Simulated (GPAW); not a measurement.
Two runs for the O K edge of atom 3 in SiO2 (Stishovite, P4_2/mnm). Run A: GPAW, PBE, full core hole (charged cell), 12-atom cell with 5.0 Å between holes, 6×6×6 k points, dipole transitions, Gaussian full width 0.9 eV up to 4 eV, rising linearly to 3.5 eV at 25 eV. Run B differs in one choice.

Energy from the lowest empty level; intensity scaled to a mean of 1 over the first 20 eV:

```
E (eV)     A     B
 -2.00  0.00  0.00
 -1.25  0.00  0.00
 -0.50  0.00  0.00
  0.25  0.04  0.03
  1.00  0.28  0.22
  1.75  1.12  0.91
  2.50  1.99  1.93
  3.25  1.73  1.94
  4.00  1.21  1.29
  4.75  1.26  0.99
  5.50  1.64  1.30
  6.25  2.01  1.87
  7.00  2.16  2.01
  7.75  2.28  2.23
  8.50  2.67  2.59
  9.25  2.46  2.71
 10.00  1.54  1.98
 10.75  0.73  1.03
 11.50  0.34  0.45
 12.25  0.24  0.25
 13.00  0.24  0.22
 13.75  0.25  0.24
 14.50  0.24  0.24
 15.25  0.21  0.22
 16.00  0.19  0.19
 16.75  0.21  0.20
 17.50  0.27  0.25
 18.25  0.35  0.35
 19.00  0.45  0.46
 19.75  0.54  0.57
 20.50  0.62  0.67
 21.25  0.68  0.75
 22.00  0.74  0.82
 22.75  0.81  0.88
 23.50  0.86  0.90
 24.25  0.84  0.84
 25.00  0.74  0.73
```

Question: What was changed?
a) the size of the supercell
b) the plane-wave cutoff
c) the k mesh of the spectrum
d) the volume of the cell

(d): run B changes the volume scale from 1 to 1.06. Against the first run the r.m.s. difference is 12 %. A shift of +0.2 eV leaves 7 %. The highest intensity below 16 eV goes from 8.7 eV (2.72) to 9.0 eV (2.76). Other settings could leave a like mark; this is the one that was changed.

Run times and hardware (GPAW, PBE, SiO2, cutoff 500 eV), all on 4 MPI ranks of Arm Neoverse N1, shared host:

| run | atoms | k-mesh | spectrum's k-mesh | empty bands | core hole | wall time |
| --- | --- | --- | --- | --- | --- | --- |
| SCF | 6 | 6×6×9 | – | – | – | 18 s |
| core-level spectrum | 12 | 4×4×4 | 6×6×6 | 58 | FCH | 2.3 min |
| core-level spectrum | 12 | 4×4×4 | 6×6×6 | 62 | FCH | 2.4 min |

[Banner, clock and machine lines of the logs are left out without a mark of their own.]

[Logs are printed without paths, hosts, clocks, repeated set-up lines and the standing remarks that a program may print on its own settings, such as how far it seeks lower states.]

[Hosts, paths, dates, database ids (printed as entryN), source tags and the programs' standing remarks are cut or masked in the printed files.]

[Lists of maxima count a maximum above −3 eV only where it reaches 4 % of the highest in the window and stands out from its surroundings by 2 % of it (1.5 % where it reaches 55 %); shoulders and weaker maxima are passed over, and of the rest the first, up to two pre-edge ones and the few strongest are named.]
